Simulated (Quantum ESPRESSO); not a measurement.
# ZnSe (Stilleite) under biaxial strain, [110] free, part 2 of 3

How do the gap, the valleys and the masses of ZnSe (Stilleite) change in a film strained to its substrate, grown along [110]? The cell was relaxed beforehand at this level; its volume lies 3.5 % over that of the starting entry.

Quantum ESPRESSO 7.5; DFT PBE, spin-orbit coupling, plane waves, PseudoDojo fully relativistic norm-conserving pseudopotentials, table fr-pbe-0.4-standard.

So far, gap (eV): step 4 (band edges, strain +0 %) 1.03; step 6 (strain -0.005) 1.04; step 8 (strain 0.005) 0.988.

**9. Cell, strain -1 %**

The cell differs from the one that the last finished run ended in (a 4.065 → 4.031 Å, b 4.065 → 4.031 Å, c 4.039 → 4.084 Å, α 60.2 → 59.6°, β 60.2 → 59.6°, γ 60.1 → 59.7°).

File relax.in:

```
&control
   calculation = 'relax'
   prefix = 'x'
   outdir = './tmp'
   pseudo_dir = './pseudo'
   tprnfor = .true.
   tstress = .true.
   forc_conv_thr = 1.5d-04
   etot_conv_thr = 1.0d-06
   nstep = 40
/
&system
   ibrav = 0
   nat = 2
   ntyp = 2
   ecutwfc = 86.0
   occupations = 'smearing'
   smearing = 'gaussian'
   degauss = 0.001
   noncolin = .true.
   lspinorb = .true.
/
&electrons
   conv_thr = 1.0d-10
   mixing_beta = 0.7
   electron_maxstep = 100
/
&ions
/
ATOMIC_SPECIES
 Zn     65.3800  Zn.upf
 Se     78.9710  Se.upf
CELL_PARAMETERS angstrom
     0.025164070    2.862612025    2.837447955
     2.862612025    0.025164070    2.837447955
     2.887776094    2.887776094    0.000000000
ATOMIC_POSITIONS crystal
 Zn     0.000000000   0.000000000   0.000000000
 Se     0.750000000   0.750000000   0.750000000
K_POINTS automatic
 6 6 6 0 0 0
```

Started as:

```console
$ OMP_NUM_THREADS=1 mpirun -n 4 pw.x -nk 4 -in relax.in > relax.out
```

Output:

```text
[banner, memory and clock lines left out]
Program PWSCF v.7.5

     Message from routine setup:
     using ibrav=0 with symmetry is DISCOURAGED, use correct ibrav instead

     G-vector sticks info

     bravais-lattice index     =            0
     lattice parameter (alat)  =       7.6169  a.u.
     unit-cell volume          =     313.7949 (a.u.)^3
     number of atoms/cell      =            2
     number of atomic types    =            2
[...]
bfgs converged in   6 scf cycles and   5 bfgs steps
     (criteria: energy <  1.0E-06 Ry, force <  1.5E-04 Ry/Bohr)

     End of BFGS Geometry Optimization

     Final energy             =    -660.5660388907 Ry

     File ./tmp/x.bfgs deleted, as requested
Begin final coordinates

ATOMIC_POSITIONS (crystal)
Zn              -0.0014810145       -0.0014810145        0.0014810145
Se               0.7514810145        0.7514810145        0.7485189855
End final coordinates

     XML data file, charge density, pseudopotentials, collected wavefunctions
[key lines of the parts left out:]
!    total energy              =    -660.56603889 Ry
the Fermi energy is     8.6614 ev
convergence has been achieved in   1 iterations
```

Wall time 5.8 min (4 MPI ranks of Arm Neoverse V1, shared host); peak memory 0.21 GiB.

Relaxation path:

```
step  energy less that of the first step (eV)  largest force (eV/Å)
   1                                   0.0000                0.0883
   2                                  -0.0003                0.0691
   3                                  -0.0005                0.0482
   4                                  -0.0007                0.0166
   5                                  -0.0007                0.0001
   6                                  -0.0007                0.0000
```

Final coordinates:

```xyz
2
Lattice="0.0252 2.8626 2.8374 2.8626 0.0252 2.8374 2.8878 2.8878 0.0000" Properties=species:S:1:pos:R:3 pbc="T T T"
Zn    0.0000    0.0000   -0.0084
Se    4.3317    4.3317    4.2646
```

With a free strain of +0.76 %, built into this cell, the stress on the free axis is gone.

**10. Band edges, strain -1 %**

File bands.in:

```
&control
  verbosity = 'high'
   calculation = 'bands'
   prefix = 'x'
   outdir = './tmp'
   pseudo_dir = './pseudo'
/
&system
  nbnd = 52
   ibrav = 0
   nat = 2
   ntyp = 2
   ecutwfc = 86.0
   occupations = 'smearing'
   smearing = 'gaussian'
   degauss = 0.001
   noncolin = .true.
   lspinorb = .true.
/
&electrons
  diago_full_acc = .true.
  diago_thr_init = 1.0d-9
   conv_thr = 1.0d-10
   mixing_beta = 0.7
   electron_maxstep = 100
/
ATOMIC_SPECIES
 Zn     65.3800  Zn.upf
 Se     78.9710  Se.upf
CELL_PARAMETERS angstrom
     0.025164070    2.862612025    2.837447955
     2.862612025    0.025164070    2.837447955
     2.887776094    2.887776094    0.000000000
ATOMIC_POSITIONS crystal
 Zn    -0.001481014  -0.001481014   0.001481014
 Se     0.751481014   0.751481014   0.748518986
K_POINTS crystal
 106
   0.000000000  0.000000000  0.000000000 1
   0.000032040  0.003644791  0.003676831 1
   0.003644791  0.000032040  0.003676831 1
   0.003612751  0.003612751  0.000000000 1
   0.002599912  0.002599912  0.005199824 1
  -0.002554601  0.002554601  0.000000000 1
   0.002577256  0.005131857  0.002599912 1
  -0.002531945  0.000022656  0.002599912 1
      [... 98 more points cut here ...]
```

Started as:

```console
$ OMP_NUM_THREADS=1 mpirun -n 4 pw.x -nk 4 -in bands.in > bands.out
```

Output:

```text
[banner, memory and clock lines left out]
Program PWSCF v.7.5

     Atomic positions and unit cell read from directory:
     ./tmp/x.save/

     Message from routine setup:
     using ibrav=0 with symmetry is DISCOURAGED, use correct ibrav instead

     G-vector sticks info

     bravais-lattice index     =            0
     lattice parameter (alat)  =       7.6169  a.u.
     unit-cell volume          =     313.7949 (a.u.)^3
     number of atoms/cell      =            2
     number of atomic types    =            2
     number of electrons       =        36.00
[...]
19.5830  19.5834  20.9896  20.9901

          k =-0.0000 0.0000 0.0051 (  4235 PWs)   bands (ev):

  -117.0930-117.0930 -73.3296 -73.3296 -70.2653 -70.2653 -70.2643 -70.2643
[...]
19.5807  19.5807  20.9884  20.9884

     [... levels at further points cut ...]
          k = 0.0111-0.0111-0.0111 (  4249 PWs)   bands (ev):

  -117.0930-117.0930 -73.3296 -73.3296 -70.2653 -70.2653 -70.2643 -70.2643
[...]
8.1499   8.1536   8.1970   8.2053   9.3031   9.3052  13.7539  13.7540
    13.9013  13.9015  14.0096  14.0098  17.9456  17.9457  19.4067  19.4080
    19.5574  19.5589  21.0224  21.0238

     XML data file, pseudopotentials, collected wavefunctions
```

The job ended after 2 min (4 MPI ranks; peak memory 0.15 GiB).

Principal masses from central differences at 0.008 and 0.03 1/Å; none where several bands meet, where no mass tensor could be fitted or where the gap at the point is too small for a parabola; 0.04 and 0.08 1/Å away from Γ, extrapolated to zero step, since the plane-wave count jumps with k; none for the valence maximum, since another band lies close below it and the curvature changes within a few kT or between the two step lengths. Band extrema:

```
      band  point  k1  k2  k3  valleys in the zone  degeneracy  E - E_VBM (eV)  direct gap there (eV)  m1 (m_e)  m2 (m_e)  m3 (m_e)  DOS mass of one valley (m_e)  conductivity mass (m_e)  non-parabolicity (1/eV)
conduction      Γ   0   0   0                    1           2           1.046                  1.046    0.0893    0.0895    0.0913                          0.09                     0.09                     0.89
   valence      Γ   0   0   0                    1           2               0                  1.046         -         -         -                             -                        -                        -
```

The gap is 1.046 eV, +16 meV against the first member of the series.

**11. Cell, strain +1 %**

The cell differs from the one that the last finished run ended in (a 4.031 → 4.077 Å, b 4.031 → 4.077 Å, c 4.084 → 4.026 Å, α 59.6 → 60.4°, β 59.6 → 60.4°, γ 59.7 → 60.3°).

relax.in: that of step 9 with these lines changed.

```diff
@@ -33,5 +33,5 @@
 CELL_PARAMETERS angstrom
-     0.025164070    2.862612025    2.837447955
-     2.862612025    0.025164070    2.837447955
-     2.887776094    2.887776094    0.000000000
+    -0.024088912    2.870681224    2.894770135
+     2.870681224   -0.024088912    2.894770135
+     2.846592312    2.846592312    0.000000000
 ATOMIC_POSITIONS crystal
```

Started as:

```console
$ OMP_NUM_THREADS=1 mpirun -n 4 pw.x -nk 4 -in relax.in > relax.out
```

Output:

```text
[banner, memory and clock lines left out]
Program PWSCF v.7.5

     Message from routine setup:
     using ibrav=0 with symmetry is DISCOURAGED, use correct ibrav instead

     G-vector sticks info

     bravais-lattice index     =            0
     lattice parameter (alat)  =       7.7042  a.u.
     unit-cell volume          =     321.9438 (a.u.)^3
     number of atoms/cell      =            2
     number of atomic types    =            2
[...]
bfgs converged in   6 scf cycles and   5 bfgs steps
     (criteria: energy <  1.0E-06 Ry, force <  1.5E-04 Ry/Bohr)

     End of BFGS Geometry Optimization

     Final energy             =    -660.5660544054 Ry

     File ./tmp/x.bfgs deleted, as requested
Begin final coordinates

ATOMIC_POSITIONS (crystal)
Zn               0.0012860591        0.0012860591       -0.0012860591
Se               0.7487139409        0.7487139409        0.7512860591
End final coordinates

     XML data file, charge density, pseudopotentials, collected wavefunctions
[key lines of the parts left out:]
!    total energy              =    -660.56605441 Ry
the Fermi energy is     8.1233 ev
convergence has been achieved in   1 iterations
```

The job ended after 5.9 min (4 MPI ranks; peak memory 0.21 GiB; 24 min of CPU time).

With a free strain of -0.68 %, built into this cell, the stress on the free axis is gone.

**12. Band edges, strain +1 %**

File bands.in:

```
&control
  verbosity = 'high'
   calculation = 'bands'
   prefix = 'x'
   outdir = './tmp'
   pseudo_dir = './pseudo'
/
&system
  nbnd = 52
   ibrav = 0
   nat = 2
   ntyp = 2
   ecutwfc = 86.0
   occupations = 'smearing'
   smearing = 'gaussian'
   degauss = 0.001
   noncolin = .true.
   lspinorb = .true.
/
&electrons
  diago_full_acc = .true.
  diago_thr_init = 1.0d-9
   conv_thr = 1.0d-10
   mixing_beta = 0.7
   electron_maxstep = 100
/
ATOMIC_SPECIES
 Zn     65.3800  Zn.upf
 Se     78.9710  Se.upf
CELL_PARAMETERS angstrom
    -0.024088912    2.870681224    2.894770135
     2.870681224   -0.024088912    2.894770135
     2.846592312    2.846592312    0.000000000
ATOMIC_POSITIONS crystal
 Zn     0.001286059   0.001286059  -0.001286059
 Se     0.748713941   0.748713941   0.751286059
K_POINTS crystal
 106
   0.000000000  0.000000000  0.000000000 1
  -0.000030671  0.003655065  0.003624394 1
   0.003655065 -0.000030671  0.003624394 1
   0.003685736  0.003685736  0.000000000 1
   0.002562834  0.002562834  0.005125667 1
  -0.002606209  0.002606209  0.000000000 1
   0.002584521  0.005190730  0.002562834 1
  -0.002627896 -0.000021688  0.002562834 1
      [... 98 more points cut here ...]
```

Started as:

```console
$ OMP_NUM_THREADS=1 mpirun -n 4 pw.x -nk 4 -in bands.in > bands.out
```

Output:

```text
[banner, memory and clock lines left out]
Program PWSCF v.7.5

     Atomic positions and unit cell read from directory:
     ./tmp/x.save/

     Message from routine setup:
     using ibrav=0 with symmetry is DISCOURAGED, use correct ibrav instead

     G-vector sticks info

     bravais-lattice index     =            0
     lattice parameter (alat)  =       7.7042  a.u.
     unit-cell volume          =     321.9438 (a.u.)^3
     number of atoms/cell      =            2
     number of atomic types    =            2
     number of electrons       =        36.00
[...]
19.1490  19.1494  20.5251  20.5255

          k =-0.0000 0.0000 0.0052 (  4349 PWs)   bands (ev):

  -117.4199-117.4199 -73.6551 -73.6551 -70.5907 -70.5907 -70.5897 -70.5897
[...]
19.1523  19.1523  20.5282  20.5282

     [... levels at further points cut ...]
          k = 0.0112-0.0112-0.0112 (  4351 PWs)   bands (ev):

  -117.4199-117.4199 -73.6551 -73.6551 -70.5907 -70.5907 -70.5897 -70.5897
[...]
7.7536   7.7636   7.8387   7.8400   8.8282   8.8303  13.3787  13.3788
    13.5296  13.5298  13.6357  13.6359  17.4663  17.4664  18.9745  18.9755
    19.1274  19.1285  20.5392  20.5409

     XML data file, pseudopotentials, collected wavefunctions
```

Elapsed: 1.9 min, on 4 MPI ranks; peak memory 0.15 GiB.

Principal masses from central differences at 0.008 and 0.03 1/Å; none where several bands meet, where no mass tensor could be fitted or where the gap at the point is too small for a parabola; 0.04 and 0.08 1/Å away from Γ, extrapolated to zero step, since the plane-wave count jumps with k; none for the valence maximum, since another band lies close below it and the curvature changes within a few kT or between the two step lengths. Band extrema:

```csv
band,point,k1,k2,k3,valleys in the zone,degeneracy,E - E_VBM (eV),direct gap there (eV),m1 (m_e),m2 (m_e),m3 (m_e),DOS mass of one valley (m_e),conductivity mass (m_e),non-parabolicity (1/eV)
conduction,Γ,0,0,0,1,2,0.9444,0.9444,0.0838,0.085,0.0854,0.0847,0.0847,0.96
valence,Γ,0,0,0,1,2,0,0.9444,-,-,-,-,-,-
```

The gap is 0.944 eV, -85 meV against the first member of the series.

**13. Cell, strain -2 %**

The cell differs from the one that the last finished run ended in (a 4.077 → 4.009 Å, b 4.077 → 4.009 Å, c 4.026 → 4.117 Å, α 60.4 → 59.1°, β 60.4 → 59.1°, γ 60.3 → 59.4°).

relax.in: that of step 11 with these lines changed.

```diff
@@ -33,5 +33,5 @@
 CELL_PARAMETERS angstrom
-    -0.024088912    2.870681224    2.894770135
-     2.870681224   -0.024088912    2.894770135
-     2.846592312    2.846592312    0.000000000
+     0.051021334    2.859808198    2.808786864
+     2.859808198    0.051021334    2.808786864
+     2.910829532    2.910829532    0.000000000
 ATOMIC_POSITIONS crystal
```

Started as:

```console
$ OMP_NUM_THREADS=1 mpirun -n 4 pw.x -nk 4 -in relax.in > relax.out
```

Output:

```text
[banner, memory and clock lines left out]
Program PWSCF v.7.5

     Message from routine setup:
     using ibrav=0 with symmetry is DISCOURAGED, use correct ibrav instead

     G-vector sticks info

     bravais-lattice index     =            0
     lattice parameter (alat)  =       7.5755  a.u.
     unit-cell volume          =     309.9424 (a.u.)^3
     number of atoms/cell      =            2
     number of atomic types    =            2
[...]
bfgs converged in   6 scf cycles and   5 bfgs steps
     (criteria: energy <  1.0E-06 Ry, force <  1.5E-04 Ry/Bohr)

     End of BFGS Geometry Optimization

     Final energy             =    -660.5652963965 Ry

     File ./tmp/x.bfgs deleted, as requested
Begin final coordinates

ATOMIC_POSITIONS (crystal)
Zn              -0.0031362154       -0.0031362154        0.0031362154
Se               0.7531362154        0.7531362154        0.7468637846
End final coordinates

     XML data file, charge density, pseudopotentials, collected wavefunctions
[key lines of the parts left out:]
!    total energy              =    -660.56529640 Ry
the Fermi energy is     8.9173 ev
convergence has been achieved in   2 iterations
```

The job ended after 6.3 min (4 MPI ranks; peak memory 0.21 GiB).

With a free strain of +1.56 %, built into this cell, the stress on the free axis is gone.

**14. Band edges, strain -2 %**

File bands.in:

```
&control
  verbosity = 'high'
   calculation = 'bands'
   prefix = 'x'
   outdir = './tmp'
   pseudo_dir = './pseudo'
/
&system
  nbnd = 52
   ibrav = 0
   nat = 2
   ntyp = 2
   ecutwfc = 86.0
   occupations = 'smearing'
   smearing = 'gaussian'
   degauss = 0.001
   noncolin = .true.
   lspinorb = .true.
/
&electrons
  diago_full_acc = .true.
  diago_thr_init = 1.0d-9
   conv_thr = 1.0d-10
   mixing_beta = 0.7
   electron_maxstep = 100
/
ATOMIC_SPECIES
 Zn     65.3800  Zn.upf
 Se     78.9710  Se.upf
CELL_PARAMETERS angstrom
     0.051021334    2.859808198    2.808786864
     2.859808198    0.051021334    2.808786864
     2.910829532    2.910829532    0.000000000
ATOMIC_POSITIONS crystal
 Zn    -0.003136215  -0.003136215   0.003136215
 Se     0.753136215   0.753136215   0.746863785
K_POINTS crystal
 106
   0.000000000  0.000000000  0.000000000 1
   0.000064962  0.003641221  0.003706183 1
   0.003641221  0.000064962  0.003706183 1
   0.003576259  0.003576259  0.000000000 1
   0.002620667  0.002620667  0.005241335 1
  -0.002528797  0.002528797  0.000000000 1
   0.002574732  0.005103529  0.002620667 1
  -0.002482861  0.000045935  0.002620667 1
      [... 98 more points cut here ...]
```

Started as:

```console
$ OMP_NUM_THREADS=1 mpirun -n 4 pw.x -nk 4 -in bands.in > bands.out
```

Output:

```text
[banner, memory and clock lines left out]
Program PWSCF v.7.5

     Atomic positions and unit cell read from directory:
     ./tmp/x.save/

     Message from routine setup:
     using ibrav=0 with symmetry is DISCOURAGED, use correct ibrav instead

     G-vector sticks info

     bravais-lattice index     =            0
     lattice parameter (alat)  =       7.5755  a.u.
     unit-cell volume          =     309.9424 (a.u.)^3
     number of atoms/cell      =            2
     number of atomic types    =            2
     number of electrons       =        36.00
[...]
19.8669  19.8675  21.1109  21.1114

          k =-0.0000 0.0000 0.0051 (  4183 PWs)   bands (ev):

  -116.9340-116.9340 -73.1713 -73.1713 -70.1076 -70.1076 -70.1054 -70.1054
[...]
19.8653  19.8653  21.1093  21.1093

     [... levels at further points cut ...]
          k = 0.0111-0.0111-0.0111 (  4189 PWs)   bands (ev):

  -116.9340-116.9340 -73.1713 -73.1713 -70.1076 -70.1076 -70.1054 -70.1054
[...]
8.3146   8.3241   8.4073   8.4254   9.5255   9.5297  13.8611  13.8611
    14.0896  14.0897  14.2952  14.2956  18.1884  18.1886  19.5465  19.5478
    19.8406  19.8425  21.1464  21.1476

     XML data file, pseudopotentials, collected wavefunctions
```

Run time: 1.9 min. Hardware: 4 MPI ranks; peak memory 0.15 GiB; 7.6 min of CPU time.

Principal masses from central differences at 0.008 and 0.03 1/Å; none where several bands meet, where no mass tensor could be fitted or where the gap at the point is too small for a parabola; 0.04 and 0.08 1/Å away from Γ, extrapolated to zero step, since the plane-wave count jumps with k; none for the valence maximum, since another band lies close below it and the curvature changes within a few kT or between the two step lengths. Band extrema:

```
      band  point  k1  k2  k3  valleys in the zone  degeneracy  E - E_VBM (eV)  direct gap there (eV)  m1 (m_e)  m2 (m_e)  m3 (m_e)  DOS mass of one valley (m_e)  conductivity mass (m_e)  non-parabolicity (1/eV)
conduction      Γ   0   0   0                    1           2           1.053                  1.053    0.0904    0.0915    0.0953                        0.0924                   0.0923                     0.86
   valence      Γ   0   0   0                    1           2               0                  1.053         -         -         -                             -                        -                        -
```

The gap is 1.053 eV, +24 meV against the first member of the series.

**15. Cell, strain +2 %**

The cell differs from the one that the last finished run ended in (a 4.009 → 4.101 Å, b 4.009 → 4.101 Å, c 4.117 → 4.000 Å, α 59.1 → 60.8°, β 59.1 → 60.8°, γ 59.4 → 60.5°).

relax.in: that of step 13 with these lines changed.

```diff
@@ -33,5 +33,5 @@
 CELL_PARAMETERS angstrom
-     0.051021334    2.859808198    2.808786864
-     2.859808198    0.051021334    2.808786864
-     2.910829532    2.910829532    0.000000000
+    -0.047626097    2.875805129    2.923431226
+     2.875805129   -0.047626097    2.923431226
+     2.828179031    2.828179031    0.000000000
 ATOMIC_POSITIONS crystal
```

Started as:

```console
$ OMP_NUM_THREADS=1 mpirun -n 4 pw.x -nk 4 -in relax.in > relax.out
```

Output:

```text
[banner, memory and clock lines left out]
Program PWSCF v.7.5

     Message from routine setup:
     using ibrav=0 with symmetry is DISCOURAGED, use correct ibrav instead

     G-vector sticks info

     bravais-lattice index     =            0
     lattice parameter (alat)  =       7.7499  a.u.
     unit-cell volume          =     326.2265 (a.u.)^3
     number of atoms/cell      =            2
     number of atomic types    =            2
[...]
bfgs converged in   6 scf cycles and   5 bfgs steps
     (criteria: energy <  1.0E-06 Ry, force <  1.5E-04 Ry/Bohr)

     End of BFGS Geometry Optimization

     Final energy             =    -660.5653653201 Ry

     File ./tmp/x.bfgs deleted, as requested
Begin final coordinates

ATOMIC_POSITIONS (crystal)
Zn               0.0024011238        0.0024011238       -0.0024011238
Se               0.7475988762        0.7475988762        0.7524011238
End final coordinates

     XML data file, charge density, pseudopotentials, collected wavefunctions
[key lines of the parts left out:]
!    total energy              =    -660.56536532 Ry
the Fermi energy is     7.8617 ev
convergence has been achieved in   2 iterations
```

Elapsed: 6.4 min, on 4 MPI ranks; peak memory 0.21 GiB.

With a free strain of -1.32 %, built into this cell, the stress on the free axis is gone.

(Part 2 of 3 ends here.)

[Launcher and loader lines and one remark on files are left out of these logs.]

[Logs are printed without paths, hosts, clocks, repeated set-up lines and the standing remarks that a program may print on its own settings, such as how far it seeks lower states.]

[Hosts, paths, dates, database ids (printed as entryN), source tags and the programs' standing remarks are cut or masked in the printed files.]
